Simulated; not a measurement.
# Tc of CaSi2 (P-3m1) from its phonons, part 2 of 2

Aim: the phonon-mediated transition temperature of CaSi2 (P-3m1) at ambient pressure, over a range of μ*. The cell shown first is a relaxed one, from steps not shown here.

DFT PBEsol, scalar-relativistic, plane waves, PAW; PAW set soft_1.

So far, log mean phonon energy ħω_log (meV): step 2 (resistivity: q 3×3×2, k 6×6×4, scattering 12×12×8) 21.4.

## (3) Electron–phonon run: q 3×3×2, k 9×9×6, scattering 12×12×8

The next rung changes the k mesh of the density and its response.

input.yaml reads:

```yaml
crystal:
  lattice:
    - [3.8758464709, 0.0, 0.0]
    - [-1.9379232355, 3.3565815049, 0.0]
    - [0.0, 0.0, 4.7917788721]
  atoms:
    - { symbol: Ca, position: [0.0, 0.0, 0.0] }
    - { symbol: Si, position: [0.3333333333, 0.6666666667, 0.4149618842] }
    - { symbol: Si, position: [0.6666666667, 0.3333333333, 0.5850381158] }
kpoints:
  mp_grid: { grid: [9, 9, 6] }
hamiltonian:
  xc: pbesol
  pseudopotentials: { kind: paw, paw: { folder: soft_1 }, xc_functional: pbe }
scf:
  occupations: { method: methfessel_paxton, width: 0.2 }
output:
  eigenvalues: true
phonons:
  method: dfpt
  qmesh: [3, 3, 2]
  temperatures: { t_max: 1000, t_step: 50 }
  qpath:
    path:
      - [[0.0, 0.0, 0.0], [0.5, 0.0, 0.0], [0.33333333, 0.33333333, 0.0], [0.0, 0.0, 0.0], [0.0, 0.0, 0.5], [0.5, 0.0, 0.5], [0.33333333, 0.33333333, 0.5], [0.0, 0.0, 0.5]]
      - [[0.5, 0.0, 0.5], [0.5, 0.0, 0.0]]
      - [[0.33333333, 0.33333333, 0.5], [0.33333333, 0.33333333, 0.0]]
    npoints: 10
  electrical_resistivity:
    mesh: [12, 12, 8]
    temperatures: [20.0, 50.0, 77.0, 100.0, 150.0, 200.0, 300.0, 400.0, 600.0, 800.0]
  superconductivity: { mesh: [12, 12, 8] }
```

The mesh is denser.

On the command line:

```console
dft run input.yaml --threads 4 --pin off --max-ram 12288MiB --backend cpu --events-out ev --progress --plain --runs-dir out
```

Numbers of over 12 decimals in the logs are rounded to 6 here.

Log:

```text
[...]
Crystal: 3 atoms, lattice volume = 62.339 Å³
Basis set: ecut = 420 eV, 1241 PW (Γ), exchange–correlation on 54×54×72 points (8 copies of the dense FFT grid, shifted against one another)
Bands: 13, of which v1, the nominal top of the filled ones, is band 9 counted from 1 (8 counted from 0)
Symmetry: 12 space group operations
k-points: 62 of 486
[...]
SCF iter   1: F=—  HF=-3038.295771 eV  |F-HF|=—  |Δ(HF+E_count)|=         —  Δρ=3.26e-2  dr2=1.07e0  ethr=3.10e-3  ⟨swp⟩=7.2  Hψ=5718  notcnv=0
[...]
SCF iter  10: F=-3037.957085 eV  HF=-3037.957085 eV  |F-HF|=9.09e-13  |Δ(HF+E_count)|=  6.37e-12  S|Δr|=    0.00e0  Δρ=1.13e-8  dr2=5.85e-14  ethr=1.00e-12  ⟨swp⟩=5.2  Hψ=3215  notcnv=0
SCF 1 converged in 10 iterations: F = -3037.957085 eV  dr2 = 5.85e-14
[...]
SCF iter   4: F=-3037.957085 eV  HF=-3037.957085 eV  |F-HF|=2.73e-12  |Δ(HF+E_count)|=  2.73e-12  S|Δr|=    0.00e0  Δρ=8.96e-8  dr2=5.64e-12  ethr=1.00e-12  ⟨swp⟩=2.4  Hψ=1611  notcnv=0
SCF 2 converged in 4 iterations: F = -3037.957085 eV  dr2 = 5.64e-12
[...]
NSCF: frozen V_eff on 62 k-points
[...]
SCF iter   1: F=—  HF=-3038.295771 eV  |F-HF|=—  |Δ(HF+E_count)|=         —  Δρ=3.26e-2  dr2=1.07e0  ethr=3.10e-3  ⟨swp⟩=7.2  Hψ=5718  notcnv=0
[...]
SCF iter  10: F=-3037.957085 eV  HF=-3037.957085 eV  |F-HF|=9.09e-13  |Δ(HF+E_count)|=  6.37e-12  S|Δr|=    0.00e0  Δρ=1.16e-8  dr2=6.59e-14  ethr=1.00e-12  ⟨swp⟩=2.0  Hψ=1614  notcnv=0
SCF 3 converged in 10 iterations: F = -3037.957085 eV  dr2 = 6.59e-14
[...]
SCF converged after 10 iterations
[...]
Free energy (F): -3037.957085 eV
[...]
Internal energy: -3037.953813 eV  (E = F + TS)
E sigma→0 (E₀):  -3037.956267 eV
Entropy (-TS):   -0.003272 eV (-1.091 meV/atom)
Fermi energy:    8.262458 eV
[...]
--- Band table (eV; the first three rows and the last of 62) ---
  k-point 0: bands = [... 5 lower, 4.2873, 6.3167, 6.5666, 6.5666, 9.4049, 10.2673, 10.2673, 11.5687]
  k-point 1: bands = [... 5 lower, 3.5188, 6.6408, 6.6408, 7.2971, 9.4737, 9.7871, 9.7871, 11.4859]
  k-point 2: bands = [... 5 lower, 2.5757, 6.8117, 6.8117, 8.8811, 9.2325, 9.2325, 9.6345, 10.8812]
  k-point 61: bands = [... 5 lower, -0.0638, 3.3240, 5.6554, 5.6554, 9.0303, 11.4814, 11.4814, 12.5595]
[...]
ASR residual: 8.035e-6 → 0.000e0 eV/Å²; symmetrization residual: 2.119e-7 eV/Å²
  ASR residual per site (eV/Å²): 8.04e-6 2.89e-6 2.89e-6
  Γ frequencies (cm⁻¹): 0.00 0.00 0.00 187.79 187.79 221.00 286.67 436.04 436.04
--- Phonons (arbitrary-q DFPT): 6 irreducible q on the 3×3×2 mesh ---
[...]
interpolated dispersion: 93 rows × 9 modes
[...]
--- Electrical resistivity: potentials and phonons of a 3×3×2 supercell ---
[...]
at the Fermi level of each mesh (of a tensor a third of its trace):
[...]
12×12×8                     0.3201              3.6765    0.2453    0.2528          21.260
          6×6×4                     0.3376              2.9027    0.2324    0.2327          23.637
  resistivity on the deck's mesh, µΩ·cm:
[...]
20.00     2.2108e-2              no     2.0637e-2     2.0637e-2     2.5049e-2       7.0441e-2         2.9002e-2
     50.00     6.8588e-1              no     5.8265e-1     5.8265e-1     8.9235e-1        1.0551e0         7.0890e-1
     77.00      2.1345e0              no      1.7817e0      1.7817e0      2.8399e0        2.7378e0          2.1326e0
    100.00      3.8044e0              no      3.1249e0      3.1249e0      5.1633e0        4.5181e0          3.7609e0
    150.00      8.0888e0              no      6.4793e0      6.4793e0      1.1308e1        8.8633e0          7.9340e0
    200.00      1.2605e1              no      9.9851e0      9.9851e0      1.7843e1        1.3366e1          1.2342e1
    300.00      2.1407e1              no      1.6832e1      1.6832e1      3.0558e1        2.2213e1          2.0953e1
    400.00      2.9853e1              no      2.3410e1      2.3410e1      4.2739e1        3.0816e1          2.9223e1
    600.00      4.6249e1              no      3.6162e1      3.6162e1      6.6424e1        4.7748e1          4.5288e1
    800.00      6.2486e1              no      4.8749e1      4.8749e1      8.9960e1        6.4788e1          6.1208e1
[...]
vibrations of 18 cells: unjudged by the run; compare a larger repeat
[...]
--- Superconductivity: potentials and phonons of a 3×3×2 supercell ---
           mesh         λ    ħω_log (meV)  μ* declared at (meV)
        12×12×8    0.2453          21.260               29.057
          6×6×4    0.2324          23.637               30.454
  λ by the species' shares of the modes' patterns: Ca 0.0864, Si 0.1589
[...]
0.08      0.044         0.044    none_found    none_found    none_found    none_found     none_found
      0.10      0.010         0.010    none_found    none_found    none_found    none_found     none_found
      0.12      0.001         0.001    none_found    none_found    none_found    none_found     none_found
      0.13      0.000         0.000    none_found    none_found    none_found    none_found     none_found
      0.14      0.000         0.000    none_found    none_found    none_found    none_found     none_found
      0.16      0.000         0.000    none_found    none_found    none_found    none_found     none_found
      0.20      0.000         0.000    none_found    none_found    none_found    none_found     none_found
  none_found: no transition down to 0.1 K
[...]
vibrations of 18 cells: unjudged by the run; compare a larger repeat
[...]
```

The job ended after 8.1 min (4 threads of Arm Neoverse V1, shared host; peak memory 3.4 GiB).

This step gave:

```
zero point energy                                 : 0.1305 eV/cell
highest frequency, solved or plainly interpolated : 440.8 cm⁻¹
Debye temperature (second moment)                 : 485 K
resistivity at 300 K                              : 21.41 μΩ cm, mean of the axes
coupling constant λ                               : 0.2453
density of states at the Fermi level              : 0.3201 states/eV a spin and cell
log mean phonon energy ħω_log                     : 21.26 meV
transport coupling constant λ_tr                  : 0.2567, 0.2567, 0.2449 (xx, yy, zz)
Drude plasma energy                               : 4.007, 4.007, 2.906 eV (xx, yy, zz)
resistivity times mean free path                  : 24.93, 24.93, 38.66 × 10⁻¹⁶ Ω m² (xx, yy, zz)
second-moment phonon energy ħω₂                   : 29.06 meV
```

An empty cell: under 1 mK by a formula, or no transition down to the floor of the Eliashberg search. Transition temperatures:

| μ* | McMillan Tc (K) | Allen–Dynes Tc (K) |
| --- | --- | --- |
| 0.08 | 0.0436 | 0.044 |
| 0.1 | 0.00974 | 0.00981 |
| 0.12 | 0.00114 | 0.00115 |
| 0.13 | - | - |
| 0.14 | - | - |
| 0.16 | - | - |
| 0.2 | - | - |

The Eliashberg function α²F has structure finer than the step of the table below, so its rows give means over 2 meV, whole bins alone (the curve runs from 0.213 to 54.3 meV). Peaks (meV: height): α²F 26.2: 0.192, 36.9: 0.384, 51.8: 0.605; α²F tr 26.2: 0.168, 27.5: 0.189, 36.9: 0.420, 51.8: 0.560.

Table of Eliashberg function α²F by phonon energy; means over each step:

| phonon energy (meV) | α²F | α²F tr |
| --- | --- | --- |
| 2 | 1.4e-4 | 9.8e-5 |
| 4 | 0.00335 | 0.00284 |
| 6 | 0.0107 | 0.0111 |
| 8 | 0.0179 | 0.0229 |
| 10 | 0.0402 | 0.0453 |
| 12 | 0.0695 | 0.0769 |
| 14 | 0.0472 | 0.0466 |
| 16 | 0.0587 | 0.0560 |
| 18 | 0.0457 | 0.0473 |
| 20 | 0.0322 | 0.0391 |
| 22 | 0.0810 | 0.0953 |
| 24 | 0.0932 | 0.0951 |
| 26 | 0.145 | 0.131 |
| 28 | 0.125 | 0.131 |
| 30 | 0.0164 | 0.0147 |
| 32 | 0 | 0 |
| 34 | 0 | 0 |
| 36 | 0.0893 | 0.0796 |
| 38 | 0.126 | 0.140 |
| 40 | 0.0449 | 0.0451 |
| 42 | 0.0395 | 0.0362 |
| 44 | 0.0426 | 0.0341 |
| 46 | 0.0347 | 0.0286 |
| 48 | 0.0507 | 0.0518 |
| 50 | 0.0381 | 0.0476 |
| 52 | 0.249 | 0.249 |

The Eliashberg function α²F has structure finer than the step of the table below, so its rows give means over 1 meV, whole bins alone (the curve runs from 0.213 to 54.3 meV). Peaks (meV: height): α²F 26.2: 0.192, 36.9: 0.384, 51.8: 0.605; Ca 11.7: 0.0403, 16.4: 0.0465, 26.2: 0.0862, 27.5: 0.0745, 36.9: 0.0225; Si 26.2: 0.106, 36.9: 0.361, 51.8: 0.600.

The Eliashberg function α²F by phonon energy; means over each step:

| phonon energy (meV) | α²F | Ca | Si |
| --- | --- | --- | --- |
| 1 | 0 | 0 | 0 |
| 2 | 1.2e-4 | 3.7e-5 | 4.5e-5 |
| 3 | 4.5e-4 | 1.8e-4 | 2.7e-4 |
| 4 | 0.00321 | 0.00136 | 0.00180 |
| 5 | 0.00712 | 0.00311 | 0.00401 |
| 6 | 0.0106 | 0.00465 | 0.00594 |
| 7 | 0.0147 | 0.00660 | 0.00814 |
| 8 | 0.0176 | 0.00804 | 0.00949 |
| 9 | 0.0227 | 0.0107 | 0.0119 |
| 10 | 0.0396 | 0.0199 | 0.0197 |
| 11 | 0.0623 | 0.0326 | 0.0297 |
| 12 | 0.0717 | 0.0379 | 0.0337 |
| 13 | 0.0624 | 0.0337 | 0.0286 |
| 14 | 0.0436 | 0.0238 | 0.0198 |
| 15 | 0.0485 | 0.0273 | 0.0212 |
| 16 | 0.0610 | 0.0382 | 0.0227 |
| 17 | 0.0553 | 0.0374 | 0.0179 |
| 18 | 0.0440 | 0.0309 | 0.0131 |
| 19 | 0.0406 | 0.0288 | 0.0118 |
| 20 | 0.0280 | 0.0146 | 0.0133 |
| 21 | 0.0452 | 0.0146 | 0.0305 |
| 22 | 0.0830 | 0.0246 | 0.0584 |
| 23 | 0.105 | 0.0338 | 0.0716 |
| 24 | 0.0882 | 0.0312 | 0.0570 |
| 25 | 0.1000 | 0.0396 | 0.0604 |
| 26 | 0.163 | 0.0713 | 0.0914 |
| 27 | 0.141 | 0.0635 | 0.0776 |
| 28 | 0.137 | 0.0589 | 0.0777 |
| 29 | 0.0670 | 0.0305 | 0.0365 |
| 30 | 0.00963 | 0.00475 | 0.00483 |
| 31 | 0 | 0 | 0 |
| 32 | 0 | 0 | 0 |
| 33 | 0 | 0 | 0 |
| 34 | 0 | 0 | 0 |
| 35 | 0 | 0 | 0 |
| 36 | 0.0434 | 0.00141 | 0.0420 |
| 37 | 0.260 | 0.0146 | 0.246 |
| 38 | 0.0966 | 0.00452 | 0.0921 |
| 39 | 0.0557 | 0.00193 | 0.0538 |
| 40 | 0.0441 | 0.00130 | 0.0428 |
| 41 | 0.0392 | 0.00103 | 0.0382 |
| 42 | 0.0383 | 9.0e-4 | 0.0374 |
| 43 | 0.0458 | 9.8e-4 | 0.0448 |
| 44 | 0.0433 | 9.1e-4 | 0.0424 |
| 45 | 0.0321 | 6.0e-4 | 0.0315 |
| 46 | 0.0326 | 5.5e-4 | 0.0321 |
| 47 | 0.0544 | 8.6e-4 | 0.0535 |
| 48 | 0.0497 | 7.5e-4 | 0.0490 |
| 49 | 0.0379 | 5.0e-4 | 0.0374 |
| 50 | 0.0346 | 4.1e-4 | 0.0342 |
| 51 | 0.131 | 9.3e-4 | 0.130 |
| 52 | 0.341 | 0.00274 | 0.339 |
| 53 | 0.0816 | 7.5e-4 | 0.0809 |

Against step 2 (now k-mesh 9×9×6), the log mean phonon energy ħω_log goes from 21.4 to 21.3 meV, the free energy moves by -3.9 meV an atom and the coupling constant λ goes from 0.231 to 0.245.

## (4) Results

```
meshes                        : q 3×3×2, k 9×9×6, scattering 12×12×8
coupling constant λ           : 0.245
log mean phonon energy ħω_log : 21.3 meV
Allen–Dynes Tc at μ* = 0.1    : 0.00981 K
```

What this shows: In the last run (PBEsol, q 3×3×2, k 9×9×6, scattering 12×12×8), with λ = 0.25 and ħω_log = 21.3 meV, Tc at μ* = 0.13 is under 1 mK by the formulas. In that run Allen and Dynes's formula gives no transition above 0.05 K at μ* = 0.10 or more. By the run's own test λ is not converged in the fine mesh: it moves by 5 % between the two finest. The run's transport test calls it not converged in the mesh; ρ(300 K) moves by 102 % in the component that moves most. Over the runs, λ takes the values 0.231 and 0.245, in the order shown. μ* is a typed number, phonons are harmonic, and spin fluctuations are left out; with λ this near or under μ*(1 + 0.62 λ), the formulas give Tc only to its order of magnitude, or none.

[Logs are printed without paths, hosts, clocks, repeated set-up lines and the standing remarks that a program may print on its own settings, such as how far it seeks lower states.]

[Hosts, paths, dates, database ids (printed as entryN), source tags and the programs' standing remarks are cut or masked in the printed files.]
